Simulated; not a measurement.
The absorbance of the free sheet against photon energy computed for Ga2SeS (model structure).

Level of theory: DFT, PBE, plane-wave PAW, default files, scalar-relativistic, independent-particle optical response without local fields. Settings: response mesh 15×15×1, line width 0.15 eV, cutoff 420 eV, fixed occupations, geometry relaxed. Values taken over the cell's volume include its vacuum. Excitons and phonon-assisted transitions are missing, and so are local fields; PBE gaps are as a rule too small, which pulls the onset down and the polarisability up.

Absorbance of the free sheet, E ∥ x or y against photon energy; read off at these points:

| photon energy (eV) | absorbance of the free sheet, E ∥ x or y (%) |
| --- | --- |
| 1.5 | 0 |
| 2.0 | 0.0314 |
| 2.5 | 1.08 |
| 3.0 | 3.27 |
| 3.5 | 6.43 |
| 4.0 | 15.7 |
| 4.5 | 18.6 |
| 5.0 | 30.2 |
| 5.5 | 23.1 |
| 6.0 | 20.7 |
| 6.5 | 12.9 |
| 7.0 | 10.9 |
| 7.5 | 11.8 |
| 8.0 | 7.78 |
| 8.5 | 9.02 |
| 9.0 | 8.90 |
| 9.5 | 10.1 |
| 10.0 | 8.15 |
| 10.5 | 6.98 |
| 11.0 | 5.28 |
| 11.5 | 4.38 |
| 12.0 | 3.53 |
| 12.5 | 3.25 |
| 13.0 | 2.66 |
| 13.5 | 2.80 |
| 14.0 | 2.54 |
| 14.5 | 2.62 |
| 15.0 | 2.61 |
| 15.5 | 2.39 |
| 16.0 | 2.17 |
| 16.5 | 2.10 |
| 17.0 | 2.30 |
| 17.5 | 2.27 |
| 18.0 | 2.13 |
| 18.5 | 1.93 |
| 19.0 | 1.69 |
| 19.5 | 2.00 |
| 20.0 | 1.66 |

**Question.** What are the main numbers here, and why do they look so?

Light drives vertical transitions, so the absorption sets in only above the least direct gap, 1.99 eV, apart from the broadening. Distinct peaks of the absorbance of the free sheet, E ∥ x or y stand at 3.95 and 5.05 eV; the one at 5.05 eV is strongest. It passes 3 % of its top at 2.3 eV.

Measured cost: 89 s on 4 threads of Intel Xeon Platinum 8559C (Emerald Rapids), shared host (SCF and optical response, PBE, Ga2SeS, 4 atoms, k-mesh 8×8×1, cutoff 420 eV, dense mesh 15×15×1).

[Hosts, paths, dates, database ids (printed as entryN), source tags and the programs' standing remarks are cut or masked in the printed files.]
